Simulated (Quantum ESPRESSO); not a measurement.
# Carriers in MgS, part 6 of 7

Wanted: the gap, valleys, effective masses and constant-relaxation-time transport of MgS.

Quantum ESPRESSO 7.5; DFT LDA, scalar-relativistic, plane waves, GBRV ultrasoft pseudopotentials.

So far. Step 4 (Ground state): At this level the gap is 3.35 eV on the k-mesh of the self-consistent run, which can miss the band edges. Step 6 (Bands along a path): The path shows a direct gap of 3.35 eV (valence top at Γ, conduction bottom at Γ). The relaxed cell has a = 3.984, c = 6.356 Å (conventional setting).

**9. Curvature at the band edges**

The curvature is taken from levels at small steps around each extremum, in 13 directions and at two step lengths.

The input, bands.in:

```
 &control
  verbosity = 'high'
    calculation='bands',
    prefix='x',
    outdir='./tmp',
    pseudo_dir='./pseudo',
 /
 &system
  nbnd = 26
    ibrav=0,
    nat=4,
    ntyp=2,
    ecutwfc=45.0,
    ecutrho=270.0,
    occupations='fixed',
 /
 &electrons
  diago_full_acc = .true.
  diago_thr_init = 1.0d-9
    conv_thr=1.0d-12,
    mixing_beta=0.7,
    electron_maxstep=100,
 /
ATOMIC_SPECIES
 Mg     24.3050  Mg.upf
 S      32.0600  S.upf
CELL_PARAMETERS angstrom
     3.984064570    0.000000000    0.000000000
    -1.992032285    3.450301127    0.000000000
     0.000000000    0.000000000    6.356290860
ATOMIC_POSITIONS crystal
 Mg     0.666666667   0.333333333   0.496539184
 Mg     0.333333333   0.666666667   0.996539184
 S      0.333333333   0.666666667   0.378459815
 S      0.666666667   0.333333333   0.878459816
K_POINTS crystal
 159
   0.000000000  0.000000000  0.000000000 1
   0.005072669 -0.002536334  0.000000000 1
   0.000000000  0.004393060  0.000000000 1
   0.000000000  0.000000000  0.008093081 1
   0.003586918  0.001312903  0.000000000 1
   0.003586918 -0.004899822  0.000000000 1
   0.003586918 -0.001793459  0.005722672 1
   0.003586918 -0.001793459 -0.005722672 1
      [... 151 more points cut here ...]
```

Command:

```console
> OMP_NUM_THREADS=1 mpirun -n 4 pw.x -nk 4 -in bands.in > bands.out
```

Log:

```text
[banner, memory and clock lines left out]
Program PWSCF v.7.5

     Atomic positions and unit cell read from directory:
     ./tmp/x.save/

     Message from routine setup:
     using ibrav=0 with symmetry is DISCOURAGED, use correct ibrav instead

     G-vector sticks info

     bravais-lattice index     =            0
     lattice parameter (alat)  =       7.5288  a.u.
     unit-cell volume          =     589.6356 (a.u.)^3
     number of atoms/cell      =            4
     number of atomic types    =            2
     number of electrons       =        32.00
     number of Kohn-Sham states=           26
     kinetic-energy cutoff     =      45.0000  Ry
     charge density cutoff     =     270.0000  Ry
     Exchange-correlation=  SLA  PZ   NOGX NOGC
                           (   1   1   0   0   0   0   0)

     celldm(1)=   7.528791  celldm(2)=   0.000000  celldm(3)=   0.000000
     celldm(4)=   0.000000  celldm(5)=   0.000000  celldm(6)=   0.000000

     crystal axes: (cart. coord. in units of alat)
               a(1) = (   1.000000   0.000000   0.000000 )
               a(2) = (  -0.500000   0.866025   0.000000 )
               a(3) = (   0.000000   0.000000   1.595429 )

     reciprocal axes: (cart. coord. in units 2 pi/alat)
               b(1) = (  1.000000  0.577350 -0.000000 )
               b(2) = (  0.000000  1.154701  0.000000 )
               b(3) = (  0.000000 -0.000000  0.626791 )

     PseudoPot. # 1 for Mg read from file:
     ./pseudo/Mg.upf
     Pseudo is Ultrasoft, Zval = 10.0
     Using radial grid of  821 points,  7 beta functions with:
                l(1) =   0
                l(2) =   0
                l(3) =   0
                l(4) =   1
                l(5) =   1
                l(6) =   2
                l(7) =   2
     Q(r) pseudized with  8 coefficients,  rinner =    1.200   1.200   1.200
                                                       1.200   1.200

     PseudoPot. # 2 for S  read from file:
     ./pseudo/S.upf
     Pseudo is Ultrasoft + core correction, Zval =  6.0
     Using radial grid of  907 points,  6 beta functions with:
                l(1) =   0
                l(2) =   0
                l(3) =   1
                l(4) =   1
                l(5) =   2
                l(6) =   2
     Q(r) pseudized with  8 coefficients,  rinner =    1.300   1.300   1.300
                                                       1.300   1.300

     atomic species   valence    mass     pseudopotential
     Mg               10.00    24.30500     Mg( 1.00)
     S                 6.00    32.06000     S ( 1.00)

     12 Sym. Ops. (no inversion) found ( 6 have fractional translation)

   Cartesian axes

     site n.     atom                  positions (alat units)
         1        Mg     tau(   1) = (   0.5000000   0.2886751   0.7921929  )
         2        Mg     tau(   2) = (  -0.0000000   0.5773503   1.5899072  )
         3        S      tau(   3) = (  -0.0000000   0.5773503   0.6038056  )
         4        S      tau(   4) = (   0.5000000   0.2886751   1.4015200  )

   Crystallographic axes

     site n.     atom                  positions (cryst. coord.)
         1        Mg     tau(   1) = (  0.6666667  0.3333333  0.4965392  )
         2        Mg     tau(   2) = (  0.3333333  0.6666667  0.9965392  )
         3        S      tau(   3) = (  0.3333333  0.6666667  0.3784598  )
         4        S      tau(   4) = (  0.6666667  0.3333333  0.8784598  )

     number of k points=   159
                       cart. coord. in units 2pi/alat
        k(    1) = (   0.0000000   0.0000000   0.0000000), wk =   0.0125786
        k(    2) = (   0.0050727   0.0000000   0.0000000), wk =   0.0125786
        k(    3) = (   0.0000000   0.0050727   0.0000000), wk =   0.0125786
        k(    4) = (   0.0000000   0.0000000   0.0050727), wk =   0.0125786
        k(    5) = (   0.0035869   0.0035869   0.0000000), wk =   0.0125786
        k(    6) = (   0.0035869  -0.0035869   0.0000000), wk =   0.0125786
        [...]

                       cryst. coord.
        k(    1) = (   0.0000000   0.0000000   0.0000000), wk =   0.0125786
        k(    2) = (   0.0050727  -0.0025363   0.0000000), wk =   0.0125786
        k(    3) = (   0.0000000   0.0043931   0.0000000), wk =   0.0125786
        k(    4) = (   0.0000000   0.0000000   0.0080931), wk =   0.0125786
        k(    5) = (   0.0035869   0.0013129   0.0000000), wk =   0.0125786
        k(    6) = (   0.0035869  -0.0048998   0.0000000), wk =   0.0125786
        [...]

     Dense  grid:    44151 G-vectors     FFT dimensions: (  40,  40,  64)

     Smooth grid:    24045 G-vectors     FFT dimensions: (  36,  36,  54)

     Dynamical RAM for                 wfc:       1.19 MB

     Dynamical RAM for     wfc (w. buffer):       1.19 MB

     Dynamical RAM for           str. fact:       1.35 MB

     Dynamical RAM for           local pot:       0.00 MB

     Dynamical RAM for          nlocal pot:       3.39 MB

     Dynamical RAM for                qrad:       3.52 MB

     Dynamical RAM for          rho,v,vnew:       4.36 MB

     Dynamical RAM for           G-vectors:       2.71 MB

     Dynamical RAM for          h,s,v(r/c):       0.12 MB

     Dynamical RAM for          <psi|beta>:       0.03 MB

     Dynamical RAM for                 psi:       2.39 MB

     Dynamical RAM for                hpsi:       2.39 MB

     Dynamical RAM for                spsi:       2.39 MB

     Dynamical RAM for      wfcinit/wfcrot:       2.40 MB

     Dynamical RAM for           addusdens:      35.37 MB

     The potential is recalculated from file :
     ./tmp/x.save/charge-density

     Starting wfcs are   18 randomized atomic wfcs +    8 random wfcs

     Band Structure Calculation
     Davidson diagonalization with overlap

     Computing kpt #:     1  of    40 on this pool

     Computing kpt #:     2  of    40 on this pool

     Computing kpt #:     3  of    40 on this pool

     Computing kpt #:     4  of    40 on this pool

     Computing kpt #:     5  of    40 on this pool

     Computing kpt #:     6  of    40 on this pool

     Computing kpt #:     7  of    40 on this pool

     Computing kpt #:     8  of    40 on this pool

     Computing kpt #:     9  of    40 on this pool

     Computing kpt #:    10  of    40 on this pool

     Computing kpt #:    11  of    40 on this pool

     Computing kpt #:    12  of    40 on this pool

     Computing kpt #:    13  of    40 on this pool

     Computing kpt #:    14  of    40 on this pool

     Computing kpt #:    15  of    40 on this pool

     Computing kpt #:    16  of    40 on this pool

[...]
Computing kpt #:    33  of    40 on this pool

     Computing kpt #:    34  of    40 on this pool

     Computing kpt #:    35  of    40 on this pool

     Computing kpt #:    36  of    40 on this pool

     Computing kpt #:    37  of    40 on this pool

     Computing kpt #:    38  of    40 on this pool

     Computing kpt #:    39  of    40 on this pool

     Computing kpt #:    40  of    40 on this pool

     ethr =  1.00E-09,  avg # of iterations = 44.5

     End of band structure calculation

          k = 0.0000 0.0000 0.0000 (  2941 PWs)   bands (ev):

   -69.8542 -69.8540 -37.2977 -37.2942 -37.2929 -37.2929 -37.2922 -37.2922
    -8.2787  -7.4652  -0.1944   2.6467   2.6467   3.0877   3.0877   3.2325
     6.5810   7.7964  10.5917  10.5917  11.3455  11.6515  11.6515  12.3298
    12.4076  12.4076

          k = 0.0051 0.0000 0.0000 (  2953 PWs)   bands (ev):

   -69.8542 -69.8540 -37.2977 -37.2942 -37.2929 -37.2929 -37.2922 -37.2922
    -8.2786  -7.4651  -0.1942   2.6459   2.6465   3.0869   3.0877   3.2324
     6.5820   7.7972  10.5909  10.5922  11.3459  11.6506  11.6520  12.3290
    12.4060  12.4069

          k = 0.0000 0.0051 0.0000 (  2949 PWs)   bands (ev):

   -69.8542 -69.8540 -37.2977 -37.2942 -37.2929 -37.2929 -37.2922 -37.2922
    -8.2786  -7.4651  -0.1942   2.6459   2.6465   3.0869   3.0877   3.2324
     6.5820   7.7972  10.5909  10.5922  11.3459  11.6506  11.6520  12.3290
    12.4060  12.4069

          k = 0.0000 0.0000 0.0051 (  2953 PWs)   bands (ev):

   -69.8542 -69.8540 -37.2977 -37.2942 -37.2929 -37.2929 -37.2922 -37.2922
    -8.2785  -7.4653  -0.1940   2.6467   2.6467   3.0876   3.0876   3.2315
     6.5820   7.7966  10.5916  10.5916  11.3449  11.6509  11.6509  12.3290
    12.4083  12.4083

     [... levels at further points cut ...]
          k = 0.0110-0.0110-0.0110 (  2953 PWs)   bands (ev):

   -69.8542 -69.8540 -37.2977 -37.2942 -37.2929 -37.2929 -37.2922 -37.2922
    -8.2771  -7.4654  -0.1909   2.6403   2.6452   3.0794   3.0870   3.2272
     6.5947   7.8048  10.5832  10.5955  11.3470  11.6410  11.6533  12.3181
    12.3974  12.4053

     XML data file, pseudopotentials, collected wavefunctions
```

The job ended after 55 s (4 MPI ranks of Arm Neoverse V1, shared host; peak memory 0.09 GiB).

This step gave:

| Quantity | Value |
| --- | --- |
| gap | 3.349 eV |
| least direct gap at the extrema | 3.349 eV |

Principal masses from central differences at 0.008 and 0.03 1/Å; none where several bands meet, where no mass tensor could be fitted or where the gap at the point is too small for a parabola; 0.04 and 0.08 1/Å away from Γ, extrapolated to zero step, since the plane-wave count jumps with k. Band extrema:

```
      band          point  k1   k2      k3  valleys in the zone  degeneracy  E - E_VBM (eV)  direct gap there (eV)  m1 (m_e)  m2 (m_e)  m3 (m_e)  DOS mass of one valley (m_e)  conductivity mass (m_e)  non-parabolicity (1/eV)
conduction              Γ   0    0       0                    1           1           3.349                  3.349     0.244     0.253     0.253                          0.25                     0.25                        -
conduction  (0,-0.5,0.34)   0  0.5  0.3412                    6           1           4.222                  4.905     0.353      0.39     0.971                         0.511                    0.467                        -
   valence              Γ   0    0       0                    1           1               0                  3.349      0.24      3.46      3.46                          1.42                    0.632                        -
```

Cartesian directions of the cell. Directional masses, by row:

```
      band          point  branch from the edge  offset from the edge (eV)  m along 100 (m_e)  m along 010 (m_e)  m along 001 (m_e)  m along 110 (m_e)  m along 101 (m_e)  m along 011 (m_e)  m along 111 (m_e)
conduction              Γ                     1                          0              0.253              0.253              0.244              0.253              0.248              0.248               0.25
conduction  (0,-0.5,0.34)                     1                          0               0.39              0.971              0.353              0.556              0.371              0.518              0.467
   valence              Γ                     1                          0               3.26               3.26              0.239               3.26              0.446              0.446              0.647
```

The refined gap is 3.349 eV, within a few meV of the value on the ground-state mesh.

(Part 6 of 7 ends here.)

[Launcher and loader lines and one remark on files are left out of these logs.]

[Logs are printed without paths, hosts, clocks, repeated set-up lines and the standing remarks that a program may print on its own settings, such as how far it seeks lower states.]

[Hosts, paths, dates, database ids (printed as entryN), source tags and the programs' standing remarks are cut or masked in the printed files.]
